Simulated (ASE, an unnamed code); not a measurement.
# Settings and their price: H7C5SNO5 (P2_1/c) (152 atoms)

The cell holds 152 atoms: 56 H, 40 C, 8 S, 8 N and 40 O. Its edges and angles: a = 10.454 Å, b = 10.702 Å, c = 13.679 Å, α = 90.0°, β = 96.5°, γ = 90.0°. It derives from H7C5SNO5 (P2_1/c), repeated 1×1×2. H7C5SNO5, space group P2_1/c, structure from the Crystallography Open Database, 1 x 1 x 2 conventional cells; every coordinate displaced by a Gaussian of 0.03 Å; bonds to H set to neutron lengths (C-H 1.089, N-H 1.015, O-H 0.983, B-H 1.19 Å) where the listed ones are shorter.

Geometry: as in the input.

Reference run: Kohn-Sham DFT, PBE+D4, PAW (set soft_2), plane waves (unnamed code), cutoff 420 eV, Γ point, fermi-dirac smearing of 0.025 eV.

```
r.m.s. force component                           : 1.863 eV/Å
pressure                                         : 4.583 GPa
gap (highest filled to lowest empty level) : 3.263 eV
SCF cycles                                       : 10
time                                             : 19 s on 8 threads of Arm Neoverse V2, shared host
```

Variants, in no order:
A. dispersion off
B. basis.ecutwfc = "250 eV", scf.mixing.preconditioner = "local_kerker" and total_charge = 1
C. cutoff 350 eV
D. cutoff 300 eV

**Question.** Rank the variants by how far their forces lie from the reference's, least first.

A, C, D, B.

```
                                                                                     variant  Δ force, r.m.s. (meV/Å)  share of r.m.s. force (%)
                                                                           A. dispersion off                     6.06                      0.326
                                                                            C. cutoff 350 eV                     16.0                      0.859
                                                                            D. cutoff 300 eV                      103                       5.52
B. basis.ecutwfc = "250 eV", scf.mixing.preconditioner = "local_kerker" and total_charge = 1                      338                       18.1
```

[Logs are printed without paths, hosts, clocks, repeated set-up lines and the standing remarks that a program may print on its own settings, such as how far it seeks lower states.]

[Hosts, paths, dates, database ids (printed as entryN), source tags and the programs' standing remarks are cut or masked in the printed files.]
